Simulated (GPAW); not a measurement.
Computed results, one entry a study.

```
Dielectric function and optical constants of PbF2 (Fluorocronite)
1.0
     0.00000    2.96366    2.96366
     2.96366    0.00000    2.96366
     2.96366    2.96366    0.00000
Pb F
1 2
Direct
  0.00000 0.00000 0.00000
  0.75000 0.75000 0.75000
  0.25000 0.25000 0.25000
# method: DFT, PBE, plane-wave PAW (GPAW data sets), scalar-relativistic, RPA, optical limit (and 2 further levels or steps)
# program: GPAW 26.7.0
# settings of one run: response mesh 9×9×9, line width 0.1 eV, local field cutoff 60 eV, cutoff 500 eV, RPA kernel
# cost: 3 runs, 1.7 min in all on 1 thread of Arm Neoverse V1, shared host (the runs of this entry)
# notes: The database entry behind the starting cell differs from later determinations by our own check (0.1 to 0.3 % short, probably kX units). In this version of GPAW the matrix elements of the optical limit are incomplete, which can lower ε − 1 by up to a tenth where first-row anions or d states rule, and shift it by more in d metals. Excitons and phonon-assisted transitions are missing; PBE gaps are as a rule too small, which pulls the onset down and ε∞ up, while the missing spin-orbit coupling works the other way with such heavy atoms. Distinct maxima of Im ε, read by a parabola through the highest points, lie at 5.68 eV (4.1), 6.92 eV (4.7), 8.04 eV (6.6) and 9.44 eV (4.1).
# electronic dielectric constant ε∞, mean over x, y and z (by symmetry where fewer were run) (RPA): 3.17
# main peak of Im epsilon, first axis: 8.04 eV
# centre of weight of the strongest loss peak in the window, first axis: 11.6 eV
```

```
How KCl (Sylvite) absorbs and reflects light
1.0
     0.00000    3.14647    3.14647
     3.14647    0.00000    3.14647
     3.14647    3.14647    0.00000
K Cl
1 1
Direct
  0.00000 0.00000 0.00000
  0.50000 0.50000 0.50000
# method: DFT, PBE, plane-wave PAW (GPAW data sets), scalar-relativistic, RPA, optical limit (and 2 further levels or steps)
# program: GPAW 26.7.0
# settings of one run: response mesh 10×10×10, line width 0.1 eV, local field cutoff 60 eV, cutoff 500 eV, RPA kernel
# cost: 3 runs, 2.2 min in all on 1 thread of Arm Neoverse V1, shared host (the runs of this entry)
# notes: Excitons and phonon-assisted transitions are missing; PBE gaps are as a rule too small, which pulls the onset down and ε∞ up. Distinct maxima of Im ε, read by a parabola through the highest points, lie at 7.52 eV (2.1), 8.00 eV (3.0), 10.60 eV (2.4) and 11.10 eV (2.5).
# electronic dielectric constant ε∞, mean over x, y and z (by symmetry where fewer were run) (RPA): 2.17
# main peak of Im epsilon, first axis: 8.00 eV
```

[Machine, clock and banner lines and Python warnings are left out of the logs.]

[Logs are printed without paths, hosts, clocks, repeated set-up lines and the standing remarks that a program may print on its own settings, such as how far it seeks lower states.]

[Hosts, paths, dates, database ids (printed as entryN), source tags and the programs' standing remarks are cut or masked in the printed files.]
